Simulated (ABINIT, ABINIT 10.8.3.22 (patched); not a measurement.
# Na2H6Pt (Fm-3m): changed settings of a GW run in ABINIT

A base run on Na2H6Pt (Fm-3m), then changed inputs.

Program: ABINIT 10.8.3.22 (patched build). Level of theory: PBEsol and many-body steps on it, plane waves. Results are calculated unless marked as measured.

Most raw output is cut from this account.

## (1) The structure

It takes space group Fm-3m (No. 225, cubic). The conventional cell has a = 7.259 Å, b = 7.259 Å, c = 7.259 Å, α = 90.00°, β = 90.00°, γ = 90.00°. Nearest to Na lie 12 H at 2.57 Å. H has 1 Pt at 1.64 Å and 4 H at 2.32 Å and 4 Na at 2.57 Å nearest. Pt has 6 H at 1.64 Å nearest. Farther neighbours are not listed.

The cell and positions are those that the Materials Project relaxed with its own functionals (PBE, PBE+U or r2SCAN), kept fixed. Spin-orbit coupling is left out unless a step names it.

## (2) Screening, 2×2×2 mesh, 93 bands, screening to 122.5 eV

This step: ABINIT 10.8.3.22 (patched build); RPA screening on PBEsol, plane waves, norm-conserving pseudopotentials.

The RPA dielectric matrix is built and inverted for each q.

Input file run.abi:

```
acell 3*1.0 Angstrom
rprim 
  0.000000000000 3.629315950000 3.629315950000
  3.629315950000 0.000000000000 3.629315950000
  3.629315950000 3.629315950000 0.000000000000
ntypat 3
znucl 11 1 78
natom 9
typat 1 1 2 2 2 2 2 2 3
xred 
  0.750000000000 0.750000000000 0.750000000000
  0.250000000000 0.250000000000 0.250000000000
  0.774464350000 0.774464350000 0.225535650000
  0.225535650000 0.774464350000 0.225535650000
  0.774464350000 0.225535650000 0.225535650000
  0.225535650000 0.225535650000 0.774464350000
  0.774464350000 0.225535650000 0.774464350000
  0.225535650000 0.774464350000 0.774464350000
  0.000000000000 0.000000000000 0.000000000000
pp_dirpath "pseudos"
pseudos "Na.upf, H.upf, Pt.upf"
ecut 38
ngkpt 2 2 2
nshiftk 1
shiftk 0 0 0
kptopt 1
chksymbreak 0
istwfk *1
occopt 1
irdwfk 1
optdriver 3
nband 93
ecuteps 4.5
inclvkb 2
awtr 1
symchi 1
indata_prefix "in"
outdata_prefix "out"
tmpdata_prefix "tmp"
```

Launch:

```bash
$ abinit run.abi > log
```

It took 37 s on 1 MPI rank of Arm Neoverse V1, shared host; peak memory 0.43 GiB.

Numbers from this step:

```
ε∞ with local fields, on this mesh, along the program's q direction : 3.909
the same without local fields                                       : 4.877
plasma frequency                                                    : 24.61 eV
plane waves in the screening matrix                                 : 283
```

Local fields lower ε∞ by 20 %. On a Γ-centred mesh this coarse the value itself is usually too large, while a short band sum pulls it down.

## (3) Base

The self-energy is evaluated for the states that the input lists, and the levels follow from it, in one-shot runs by the linearised quasiparticle equation.

This step: G0W0 on PBEsol, plane waves, norm-conserving pseudopotentials.

run.abi: that of step 2 with these lines changed.

```diff
@@ -30,8 +30,19 @@
 irdwfk 1
-optdriver 3
+optdriver 4
 nband 93
+gwcalctyp 0
+ecutsigx 38
+symsigma 1
+nkptgw 3
+kptgw 
+  0.5000000000 0.0000000000 0.0000000000
+  0.5000000000 0.5000000000 0.0000000000
+  0.0000000000 0.0000000000 0.0000000000
+bdgw 
+  20 23
+  20 23
+  19 24
 ecuteps 4.5
-inclvkb 2
-awtr 1
-symchi 1
+irdscr 1
+ppmodel 1
 indata_prefix "in"
```

Launch:

```bash
$ abinit run.abi > log
```

The job ended after 26 s (1 MPI rank; peak memory 0.35 GiB).

Numbers from this step:

```yaml
g0w0_gap_on_the_points_computed: 5.656 eV
starting_gap_on_the_mesh: 3.477 eV
k_of_the_valence_top: 0.5, 0, 0
k_of_the_conduction_bottom: 0.5, 0.5, 0
z_at_the_valence_top: 0.818
z_at_the_conduction_bottom: 0.838
least_direct_g0w0_gap_on_the_computed_points: 6.503 eV
```

The gap on the mesh goes from 3.48 eV to 5.66 eV, a correction of +2.18 eV.

## (4) Coulomb singularity

run.abi: that of step 3 with these lines changed.

```diff
@@ -47,2 +47,3 @@
 ppmodel 1
+gw_icutcoul 3
 indata_prefix "in"
```

Launch:

```bash
$ abinit run.abi > log
```

Elapsed: 25 s, on 1 MPI rank; peak memory 0.35 GiB.

This step gave:

```yaml
g0w0_gap_on_the_points_computed: 5.642 eV
starting_gap_on_the_mesh: 3.477 eV
k_of_the_valence_top: 0.5, 0, 0
k_of_the_conduction_bottom: 0.5, 0.5, 0
z_at_the_valence_top: 0.82
z_at_the_conduction_bottom: 0.84
least_direct_g0w0_gap_on_the_computed_points: 6.489 eV
```

Against G0W0 in ABINIT (2×2×2 mesh, 93 bands, screening to 122.5 eV, Godby-Needs plasmon pole), the gap moves by −0.014 eV.

## (5) The runs together

Times are wall times on 1 MPI rank of Arm Neoverse V1, shared host, good to a factor of about two. A run's time includes the screening step that it read.

```tsv
run	mesh	bands	screening cutoff (eV)	DFT gap (eV)	gap on the mesh (eV)	direct (eV)	ε∞ used	time
base	2×2×2	93	122.5	3.477	5.656	6.503	3.91	63 s
Coulomb singularity	2×2×2	93	122.5	3.477	5.642	6.489	3.91	63 s
```

## (6) Results

| Property | Result |
| --- | --- |
| base | 5.656 eV |
| Coulomb singularity | 5.642 eV |
| known limits | not at the basis limit; no spin polarisation; d states lean on the start; no spin-orbit coupling; coarse k mesh |

In words: Coulomb singularity: −0.014 eV against base (keys changed: gw_icutcoul). Bands and cutoff are finite, so the gap is not at the basis limit. The miss can reach some tenths of an eV and take either sign; the mesh is an error of its own. The 2×2×2 mesh is coarse for this cell, which bears on the long-range parts of exchange and screening. The runs have no spin polarisation. For a closed low-spin shell that is the natural state; where a d or f shell is open it is a constraint, and the gap is then not the crystal's own. With d states at the gap, one-shot GW leans hard on its start. The many-body steps are scalar-relativistic: spin-orbit coupling is not in them.

[Paths, hosts, dates, memory and timing lines, banners, echoed tables and standing remarks are left out of the program output.]

[Logs are printed without paths, hosts, clocks, repeated set-up lines and the standing remarks that a program may print on its own settings, such as how far it seeks lower states.]

[Runs of the session that timed out or met a known fault of the program may be left out.]

[Hosts, paths, dates, database ids (printed as entryN), source tags and the programs' standing remarks are cut or masked in the printed files.]

[G0W0 gaps are taken among the corrected bands and points alone; a level outside them can change the order at an edge.]

[Where the unnamed code stands beside ABINIT at settings called matched, ABINIT's density can come from a denser mesh and the files from another edition; pairs whose starting gaps differed by over 0.03 eV were left out, so agreement reads better than it is.]
